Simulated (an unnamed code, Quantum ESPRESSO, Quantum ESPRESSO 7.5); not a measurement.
## Mo(110), 5 layers against a metal electrode

How does the Fermi level of Mo(110), 5 layers move as charge is added against a counter-electrode?

Main program and level: Quantum ESPRESSO 7.5; plane-wave DFT, LDA, GBRV ultrasoft pseudopotentials (geometry by the unnamed code with PAW datasets; geometry under PBE).

The experiments to compare with:

For Mo (clean (110) face), “Anisotropic work function of elemental crystals” (2019, arxiv:1902.07811) quotes earlier work: work function (clean (110) face) 4.95 eV.

**1. Starting point**

The cell holds 5 atoms: 5 Mo. Cell: a = 2.728 Å, b = 2.728 Å, c = 23.910 Å, α = 90.0°, β = 90.0°, γ = 70.5°. It derives from Mo. Vacuum lies along c.

**2. Relaxation with the unnamed code**

A relaxation in the unnamed code fixes the structure of this slab for the runs on it.

input.yaml

```yaml
crystal:
  lattice:
    - [2.2273863607, -1.575, 0.0]
    - [2.2273863607, 1.575, 0.0]
    - [0.0, 0.0, 23.909545443]
  atoms:
    - { symbol: Mo, position: [0.0, 0.0, 0.3136822495] }
    - { symbol: Mo, position: [0.5, 0.5, 0.4068411248] }
    - { symbol: Mo, position: [0.0, 0.0, 0.5] }
    - { symbol: Mo, position: [0.5, 0.5, 0.5931588752] }
    - { symbol: Mo, position: [0.0, 0.0, 0.6863177505] }
kpoints:
  mp_grid: { grid: [10, 10, 1] }
hamiltonian:
  xc: pbe
scf:
  occupations: { method: fermi_dirac, width: 0.1 }
  convergence: { dr2_threshold: 1.0e-08 }
efield:
  axis: 3
  dipole_correction: true
  ramp_position: 0.97
  ramp_width: 0.04
relax:
  f_tol: 0.01
  constraints: [{ sites: [0, 1, 2] }]
output:
  write_potential: true
  write_density: true
  volumetric_format: npy
```

Run with:

```sh
$ dft run input.yaml --threads 4 --pin off --max-ram 8192MiB --backend cpu --events-out ev --progress --plain --runs-dir out
```

Numbers of over 12 decimals in the logs are rounded to 6 here.

The log of the run:

```text
Engine: dft, aarch64-unknown-linux-gnu
Pseudopotentials: kind: paw
Pseudopotential: Mo, paw, valence charge 14, recommended cutoff 420 eV (normal), Mo.paw
Functional definition: PBE
  parameter kappa = 0.804
  parameter beta = 0.066725
  exchange = pbe_x(kappa = kappa, mu = beta*pi^2/3)
  correlation = pbe_c(beta = beta)
Crystal: 5 atoms, lattice volume = 167.756 Å³
Basis set: ecut = 420 eV, 3329 PW (Γ), exchange–correlation on 40×40×320 points (8 copies of the dense FFT grid, shifted against one another)
Bands: 42, of which v1, the nominal top of the filled ones, is band 35 counted from 1 (34 counted from 0)
Symmetry: 4 space group operations
k-points: 31 of 100
Non-local potential: Mo, projectors of the file, l = 0: 3, l = 1: 2, l = 2: 2, l = 3: 1
PAW form: soft (Blöchl's): semilocal exchange-correlation on the pseudo side does not see the compensation charge
PAW one-centre angular grid: Mo, 590 points (default); XC on 64 Gauss nodes
Initial density: superposition of atomic densities (neutral atoms: chi_scale 0, normalization atom), corrected by the library's trained network
Initial wavefunctions: pseudopotential atomic-orbital guess
Functional: x = pbe(κ = 0.804, μ = 0.219515), c = pbe(β = 0.066725)
SCF iter   1: F=—  HF=-24777.648221 eV  |F-HF|=—  |Δ(HF+E_count)|=         —  Δρ=3.94e-3  dr2=1.61e-1  ethr=1.77e-3  p=0.001 e·Å  D=1.20e-3 V/Å  ΔV_dip=-0.03 eV  dr2_dipole=4.32e-3  V_vac-E_F(+/−)=4.84/4.87 eV  ⟨swp⟩=9.0  Hψ=13497  notcnv=0  defer=5
efield: sawtooth ramp at fractional position 0.9700 (set: `efield.ramp_position`, or a place that a band, a saddle search or an elastic batch's reference lends), width 0.0400; the density the first Hamiltonian is built on has a dipole p = 0.001 e·Å; the dipole correction subtracts the counter field D = 1.20e-3 V/Å, which shifts the + side's vacuum level by -0.03 eV against the − side's; the planar-averaged density in the ramp window peaks in size at 6.0e-5 e/Å³
automatic band count: the SCF goes on with 49 bands, as 42 were too few: the levels above may hold too much charge
preconditioner: auto → LDOS  [metal: Δε(μ)=0.036 eV  Ē_g=5.046 eV  σ=0.100 eV  W_gap=0.09  n_scr=16 (ndim 8)  ℏωp=15.7 eV  f_vac=0.469  D(μ)=4.87/eV (n_scr^D=16)  β→1.0]
SCF iter   2: F=—  HF=-24777.645757 eV  |F-HF|=—  |Δ(HF+E_count)|=   2.46e-3  Δρ=1.77e-3  dr2=1.72e-2  ethr=2.30e-4  p=0.000 e·Å  D=1.97e-5 V/Å  ΔV_dip=-0.00 eV  dr2_dipole=7.90e-6  V_vac-E_F(+/−)=4.68/4.68 eV  ⟨swp⟩=2.0  Hψ=2114  notcnv=0  defer=10
SCF iter   3: F=—  HF=-24777.643662 eV  |F-HF|=—  |Δ(HF+E_count)|=   2.09e-3  Δρ=5.23e-4  dr2=1.65e-3  ethr=2.45e-5  p=0.000 e·Å  D=9.35e-5 V/Å  ΔV_dip=-0.00 eV  dr2_dipole=5.40e-6  V_vac-E_F(+/−)=4.70/4.70 eV  ⟨swp⟩=2.3  Hψ=2237  notcnv=0  defer=10
SCF iter   4: F=—  HF=-24777.643444 eV  |F-HF|=—  |Δ(HF+E_count)|=   2.18e-4  Δρ=1.16e-4  dr2=3.26e-5  ethr=2.36e-6  p=0.000 e·Å  D=4.74e-5 V/Å  ΔV_dip=-0.00 eV  dr2_dipole=1.08e-6  V_vac-E_F(+/−)=4.68/4.68 eV  ⟨swp⟩=2.4  Hψ=2143  notcnv=0  defer=10
SCF iter   5: F=—  HF=-24777.643525 eV  |F-HF|=—  |Δ(HF+E_count)|=   8.11e-5  Δρ=4.06e-5  dr2=8.58e-6  ethr=4.66e-8  p=0.000 e·Å  D=2.05e-5 V/Å  ΔV_dip=-0.00 eV  dr2_dipole=3.67e-8  V_vac-E_F(+/−)=4.67/4.67 eV  ⟨swp⟩=2.9  Hψ=2608  notcnv=0  defer=10
SCF iter   6: F=—  HF=-24777.643530 eV  |F-HF|=—  |Δ(HF+E_count)|=   4.30e-6  Δρ=1.83e-5  dr2=1.55e-6  ethr=1.23e-8  p=0.000 e·Å  D=8.87e-6 V/Å  ΔV_dip=-0.00 eV  dr2_dipole=1.94e-9  V_vac-E_F(+/−)=4.67/4.67 eV  ⟨swp⟩=2.0  Hψ=1862  notcnv=0  defer=10
SCF iter   7: F=—  HF=-24777.643530 eV  |F-HF|=—  |Δ(HF+E_count)|=   3.36e-7  Δρ=4.23e-6  dr2=9.87e-8  ethr=2.21e-9  p=0.000 e·Å  D=3.32e-6 V/Å  ΔV_dip=-0.00 eV  dr2_dipole=4.13e-10  V_vac-E_F(+/−)=4.67/4.67 eV  ⟨swp⟩=2.1  Hψ=1938  notcnv=0  defer=10
SCF iter   8: F=-24777.643530 eV  HF=-24777.643530 eV  |F-HF|=1.84e-9  |Δ(HF+E_count)|=   3.66e-8  Δρ=1.41e-6  dr2=5.42e-9  ethr=1.43e-11  p=0.000 e·Å  D=1.86e-6 V/Å  ΔV_dip=-0.00 eV  dr2_dipole=3.49e-11  V_vac-E_F(+/−)=4.67/4.67 eV  ⟨swp⟩=10.8  Hψ=10422  notcnv=0
SCF 1 converged in 8 iterations: F = -24777.643530 eV  dr2 = 5.42e-9
  greatest PAW one-centre occupation: 0.998 electrons in one spin orbital (limit 2), on the Mo atom at site 0 (counted from 0), in its partial waves of l = 0
relax step   1: F+E_penalty+E_count = -24777.64352999 eV  Δ(F+E_penalty+E_count) = +0.000e0 eV  max|allowed force component| = 6.287e-1 eV/Å  Δτ_max = 0.0000 Å  (8 SCF iters, accepted)
Bands: 49, of which v1, the nominal top of the filled ones, is band 35 counted from 1 (34 counted from 0)
Initial density: handed on by an earlier stage of this run
Initial wavefunctions: those handed on with the density
iter 1 solved again at ethr=4.21e-4 eV; its pass at ethr=3.10e-3 eV (dr2=2.95e-1 eV) is discarded
SCF iter   1: F=—  HF=-24777.661389 eV  |F-HF|=—  |Δ(HF+E_count)|=         —  Δρ=8.28e-3  dr2=3.36e-1  ethr=4.21e-4  p=0.000 e·Å  D=6.44e-8 V/Å  ΔV_dip=-0.00 eV  dr2_dipole=5.60e-3  V_vac-E_F(+/−)=4.69/4.69 eV  ⟨swp⟩=1.5  Hψ=5329  notcnv=0  defer=20
efield: sawtooth ramp at fractional position 0.9700 (set: `efield.ramp_position`, or a place that a band, a saddle search or an elastic batch's reference lends), width 0.0400; the density the first Hamiltonian is built on has a dipole p = 0.000 e·Å; the dipole correction subtracts the counter field D = 6.44e-8 V/Å, which shifts the + side's vacuum level by -0.00 eV against the − side's; the planar-averaged density in the ramp window peaks in size at 4.1e-6 e/Å³
eigensolver tolerance schedule calibrated: the retry pair's looser diagonalisation under-reported the residual by θ = 0.12 (0.14/decade); ethr = c·dr2/N_el runs at the constant in force after the calibration composes with the one it found (an armed cap, an earlier calibration), c = 5.0e-2
preconditioner: auto → LDOS  [metal: Δε(μ)=0.073 eV  Ē_g=5.120 eV  σ=0.100 eV  W_gap=0.18  n_scr=16 (ndim 8)  ℏωp=15.7 eV  f_vac=0.473  D(μ)=4.52/eV (n_scr^D=16)  β→1.0]
SCF iter   2: F=—  HF=-24777.646465 eV  |F-HF|=—  |Δ(HF+E_count)|=   1.49e-2  Δρ=3.57e-3  dr2=7.27e-2  ethr=2.39e-4  p=0.008 e·Å  D=9.01e-3 V/Å  ΔV_dip=-0.22 eV  dr2_dipole=2.73e-4  V_vac-E_F(+/−)=4.44/4.65 eV  ⟨swp⟩=2.3  Hψ=2441  notcnv=0  defer=20
SCF iter   3: F=—  HF=-24777.639561 eV  |F-HF|=—  |Δ(HF+E_count)|=   6.90e-3  Δρ=1.66e-3  dr2=1.51e-2  ethr=5.17e-5  p=0.006 e·Å  D=6.57e-3 V/Å  ΔV_dip=-0.16 eV  dr2_dipole=4.02e-5  V_vac-E_F(+/−)=4.50/4.66 eV  ⟨swp⟩=2.9  Hψ=3139  notcnv=0  defer=20
[...]
SCF iter   4: F=—  HF=-24777.666209 eV  |F-HF|=—  |Δ(HF+E_count)|=   7.52e-4  Δρ=1.82e-4  dr2=1.53e-4  ethr=5.30e-6  p=0.005 e·Å  D=5.72e-3 V/Å  ΔV_dip=-0.14 eV  dr2_dipole=6.37e-5  V_vac-E_F(+/−)=4.52/4.66 eV  ⟨swp⟩=2.6  Hψ=2328  notcnv=0  defer=20
SCF iter   5: F=—  HF=-24777.666235 eV  |F-HF|=—  |Δ(HF+E_count)|=   2.58e-5  Δρ=7.07e-5  dr2=2.16e-5  ethr=2.18e-7  p=0.005 e·Å  D=5.31e-3 V/Å  ΔV_dip=-0.13 eV  dr2_dipole=6.90e-7  V_vac-E_F(+/−)=4.53/4.66 eV  ⟨swp⟩=2.3  Hψ=2279  notcnv=0  defer=20
SCF iter   6: F=—  HF=-24777.666278 eV  |F-HF|=—  |Δ(HF+E_count)|=   4.24e-5  Δρ=2.45e-5  dr2=3.67e-6  ethr=3.09e-8  p=0.005 e·Å  D=5.23e-3 V/Å  ΔV_dip=-0.12 eV  dr2_dipole=8.93e-7  V_vac-E_F(+/−)=4.53/4.66 eV  ⟨swp⟩=2.1  Hψ=2095  notcnv=0  defer=20
SCF iter   7: F=—  HF=-24777.666278 eV  |F-HF|=—  |Δ(HF+E_count)|=   8.10e-7  Δρ=1.28e-5  dr2=8.30e-7  ethr=5.25e-9  p=0.005 e·Å  D=5.19e-3 V/Å  ΔV_dip=-0.12 eV  dr2_dipole=8.00e-8  V_vac-E_F(+/−)=4.53/4.66 eV  ⟨swp⟩=2.4  Hψ=2142  notcnv=0  defer=20
SCF iter   8: F=—  HF=-24777.666278 eV  |F-HF|=—  |Δ(HF+E_count)|=   9.72e-8  Δρ=2.65e-6  dr2=1.65e-8  ethr=1.19e-9  p=0.005 e·Å  D=5.16e-3 V/Å  ΔV_dip=-0.12 eV  dr2_dipole=2.73e-13  V_vac-E_F(+/−)=4.54/4.66 eV  ⟨swp⟩=2.2  Hψ=2136  notcnv=0  defer=20
SCF iter   9: F=-24777.666279 eV  HF=-24777.666279 eV  |F-HF|=1.06e-10  |Δ(HF+E_count)|=   1.03e-8  Δρ=7.98e-7  dr2=1.58e-9  ethr=1.43e-11  p=0.005 e·Å  D=5.15e-3 V/Å  ΔV_dip=-0.12 eV  dr2_dipole=5.84e-13  V_vac-E_F(+/−)=4.54/4.66 eV  ⟨swp⟩=10.1  Hψ=9970  notcnv=0
SCF 3 converged in 9 iterations: F = -24777.666279 eV  dr2 = 1.58e-9
relax step   3: F+E_penalty+E_count = -24777.66627850 eV  Δ(F+E_penalty+E_count) = -2.275e-2 eV  max|allowed force component| = 1.098e-1 eV/Å  Δτ_max = 0.0607 Å  (9 SCF iters, accepted)
SCF iter   1: F=—  HF=-24777.666873 eV  |F-HF|=—  |Δ(HF+E_count)|=         —  Δρ=5.53e-4  dr2=2.09e-3  ethr=1.91e-5  p=0.005 e·Å  D=5.15e-3 V/Å  ΔV_dip=-0.12 eV  dr2_dipole=4.19e-4  V_vac-E_F(+/−)=4.53/4.66 eV  ⟨swp⟩=2.2  Hψ=2693  notcnv=0  defer=20
efield: sawtooth ramp at fractional position 0.9700 (set: `efield.ramp_position`, or a place that a band, a saddle search or an elastic batch's reference lends), width 0.0400; the density the first Hamiltonian is built on has a dipole p = 0.005 e·Å; the dipole correction subtracts the counter field D = 5.15e-3 V/Å, which shifts the + side's vacuum level by -0.12 eV against the − side's; the planar-averaged density in the ramp window peaks in size at 4.7e-6 e/Å³
preconditioner: auto → LDOS  [metal: Δε(μ)=0.038 eV  Ē_g=5.068 eV  σ=0.100 eV  W_gap=0.09  n_scr=16 (ndim 8)  ℏωp=15.7 eV  f_vac=0.469  D(μ)=4.67/eV (n_scr^D=16)  β→1.0]
SCF iter   2: F=—  HF=-24777.666800 eV  |F-HF|=—  |Δ(HF+E_count)|=   7.36e-5  Δρ=2.30e-4  dr2=2.78e-4  ethr=2.98e-6  p=0.004 e·Å  D=4.60e-3 V/Å  ΔV_dip=-0.11 eV  dr2_dipole=3.25e-6  V_vac-E_F(+/−)=4.55/4.66 eV  ⟨swp⟩=2.1  Hψ=2137  notcnv=0  defer=20
SCF iter   3: F=—  HF=-24777.666782 eV  |F-HF|=—  |Δ(HF+E_count)|=   1.82e-5  Δρ=1.24e-4  dr2=8.87e-5  ethr=3.98e-7  p=0.004 e·Å  D=4.75e-3 V/Å  ΔV_dip=-0.11 eV  dr2_dipole=9.41e-8  V_vac-E_F(+/−)=4.55/4.66 eV  ⟨swp⟩=3.0  Hψ=2882  notcnv=0  defer=20
SCF iter   4: F=—  HF=-24777.666809 eV  |F-HF|=—  |Δ(HF+E_count)|=   2.72e-5  Δρ=2.84e-5  dr2=4.60e-6  ethr=1.27e-7  p=0.004 e·Å  D=4.65e-3 V/Å  ΔV_dip=-0.11 eV  dr2_dipole=3.74e-10  V_vac-E_F(+/−)=4.55/4.66 eV  ⟨swp⟩=2.1  Hψ=2014  notcnv=0  defer=20
SCF iter   5: F=—  HF=-24777.666807 eV  |F-HF|=—  |Δ(HF+E_count)|=   1.83e-6  Δρ=7.13e-6  dr2=3.00e-7  ethr=6.57e-9  p=0.004 e·Å  D=4.60e-3 V/Å  ΔV_dip=-0.11 eV  dr2_dipole=1.12e-9  V_vac-E_F(+/−)=4.55/4.66 eV  ⟨swp⟩=2.3  Hψ=2274  notcnv=0  defer=20
SCF iter   6: F=—  HF=-24777.666807 eV  |F-HF|=—  |Δ(HF+E_count)|=   2.71e-8  Δρ=2.80e-6  dr2=4.86e-8  ethr=4.29e-10  p=0.004 e·Å  D=4.57e-3 V/Å  ΔV_dip=-0.11 eV  dr2_dipole=5.63e-10  V_vac-E_F(+/−)=4.55/4.66 eV  ⟨swp⟩=2.4  Hψ=2341  notcnv=0  defer=20
SCF iter   7: F=-24777.666807 eV  HF=-24777.666807 eV  |F-HF|=3.93e-10  |Δ(HF+E_count)|=   7.76e-9  Δρ=1.01e-6  dr2=2.75e-9  ethr=1.43e-11  p=0.004 e·Å  D=4.56e-3 V/Å  ΔV_dip=-0.11 eV  dr2_dipole=1.43e-10  V_vac-E_F(+/−)=4.55/4.66 eV  ⟨swp⟩=10.5  Hψ=10017  notcnv=0
SCF 4 converged in 7 iterations: F = -24777.666807 eV  dr2 = 2.75e-9
relax step   4: F+E_penalty+E_count = -24777.66680716 eV  Δ(F+E_penalty+E_count) = -5.287e-4 eV  max|allowed force component| = 2.860e-3 eV/Å  Δτ_max = 0.0066 Å  (7 SCF iters, accepted)
NSCF: frozen V_eff on 31 k-points
the band table was solved once a step of the walk had ended and its energy, with any forces and stress, was formed, with the checks that follow a solve (7183 applications of the Hamiltonian). They found nothing against the state; the energy, forces and stress were not computed again (output.eigenvalues in the input reference)
WARN: The output density's exchange-correlation potential varies sharply where the density is thin. Do not read a vacuum level from v_tot or v_xc, or from such a field of the output density. On a cell that repeats whose density bears no net charge and no dipole along the vacuum's axis use v_es (v_loc + v_h of the components); under efield.dipole_correction with no amplitude use v_es + v_field, which holds any externa [...]
SCF converged after 7 iterations
Free energy (F): -24777.666807 eV
Harris-Foulkes:  -24777.666807 eV  (|F-HF|=3.93e-10)
Internal energy: -24777.512456 eV  (E = F + TS)
E sigma→0 (E₀):  -24777.589631 eV
Entropy (-TS):   -0.154351 eV (-30.870 meV/atom)
Fermi energy:    7.474823 eV
Dipole field:    D = 0.004543 V/Å  (p = 0.004212 e·Å, saw-weighted, corrected)
Work function:   Φ+ = 4.5514 eV   Φ− = 4.6601 eV
Levels:          The Fermi level and band energies are counted from a zero that moves with the ramp; work functions are not
--- Per-component energies (eV) ---
  E_band       = -1221.789138
  E_kinetic    = 2200.029785
  E_local      = -77815.950776  (includes V_loc(G=0)·N_el)
  E_nonlocal   = 715.782900
  E_hartree    = 37769.600608
  E_xc         = -914.180696
  E_vxc        = -1140.578436  (∫ρ·V_xc dr)
  E_paw        = -16006.623024  (= ΣΔE_a)
  E_vpaw       = -720.205836  (= ΣTr[D̂ρ^β])
  E_aug_tail   = 0.000211  (compensation charges beyond the density's cutoff)
  E_efield     = 0.000010  (sawtooth field / dipole correction)
  E_vefield    = -0.074170  (∫n·V_field dr)
  E_ewald      = 29273.828526
  E_smearing   = -0.154351  (= −TS)
  E_closure    = 0.000000  (closes the sum)
  Σ components = -24777.666807   (vs F -24777.666807, Δ=0.00e0)
--- Forces (eV/Å), atoms counted from 1 ---
  atom   1  Mo     0.00000000     0.00000000     0.51373574
  atom   2  Mo     0.00000000    -0.00000000    -0.64640641
  atom   3  Mo     0.00000000     0.00000000     0.13379686
  atom   4  Mo     0.00000000    -0.00000000    -0.00285995
  atom   5  Mo     0.00000000     0.00000000     0.00171563
  max |Σ_I F_I| component: 1.81e-5 eV/Å
--- Band table (eV; the first three rows and the last of 31) ---
  k-point 0: bands = [... 31 lower, 6.0471, 6.1679, 6.3783, 6.6096, 7.2592, 7.8599, 8.5542, 8.6987, ... 10 higher]
  k-point 1: bands = [... 31 lower, 5.9204, 6.1452, 6.3407, 6.7324, 7.2441, 7.6999, 7.8459, 8.4148, ... 10 higher]
  k-point 2: bands = [... 31 lower, 5.6738, 5.8882, 6.3587, 6.5450, 7.3129, 7.5380, 8.3365, 8.3994, ... 10 higher]
  k-point 30: bands = [... 31 lower, 7.0066, 7.9817, 8.1115, 8.2576, 8.8433, 8.9830, 9.2474, 9.9664, ... 10 higher]
--- Relaxed structure (4 steps of the walk, 3 accepted, 0 SCFs on fresh bases) ---
  F+E_penalty+E_count = -24777.66680716 eV   max|allowed force component| = 2.860e-3 eV/Å
  atoms:
    - { symbol: Mo, position: [0.0, 0.0, 0.3136822495] }
    - { symbol: Mo, position: [0.5, 0.5, 0.4068411248] }
    - { symbol: Mo, position: [0.0, 0.0, 0.5] }
    - { symbol: Mo, position: [0.5, 0.5, 0.594305] }
    - { symbol: Mo, position: [9.943721858371425e-19, -9.943721858371425e-19, 0.683958] }
```

Elapsed: 27 s, on 4 threads of Arm Neoverse V1, shared host; peak memory 0.55 GiB.

The steps of the relaxation:

```
step  energy less that of the first step (eV)  largest force component (eV/Å)
   1                                   0.0000                          0.6287
   2                                   0.0070                          0.7585
   3                                  -0.0227                          0.1098
   4                                  -0.0233                          0.0029
```

Relaxation step 2 was tried and not accepted.

Forces are held to the 4 operations that the run works with; a distortion that breaks them can't arise in this run.

The atoms that moved most (Å):

```
atom     dx     dy      dz  length
 Mo5  0.000  0.000  -0.056   0.056
 Mo4  0.000  0.000   0.027   0.027
```

The relaxed structure:

```xyz
5
Lattice="2.2274 -1.5750 0.0000 2.2274 1.5750 0.0000 0.0000 0.0000 23.9095" Properties=species:S:1:pos:R:3
Mo    0.0000    0.0000    7.5000
Mo    2.2274    0.0000    9.7274
Mo    0.0000    0.0000   11.9548
Mo    2.2274    0.0000   14.2096
Mo    0.0000    0.0000   16.3531
```

The relaxation lowers the energy by 5 meV an atom. Held were the atoms numbered 1, 2 and 3; the forces quoted are those on the free ones.

Numbers from this step:

* free energy: -24777.6668 eV
* energy at zero smearing: -24777.5896 eV
* smearing term TS: 0.1544 eV
* Fermi energy: 7.475 eV
* symmetry operations: 4
* work function of the upper face: 4.551 eV
* work function of the lower face: 4.660 eV
* dipole along the normal: 0.004212 e·Å

(Continued in part 2 of 6.)

[Logs are printed without paths, hosts, clocks, repeated set-up lines and the standing remarks that a program may print on its own settings, such as how far it seeks lower states.]

[Hosts, paths, dates, database ids (printed as entryN), source tags and the programs' standing remarks are cut or masked in the printed files.]

[Maps of the electrostatic potential energy from the unnamed code leave out the sawtooth potential of an applied field or a dipole correction, so their vacuum need not be flat; planar profiles and work functions include it.]
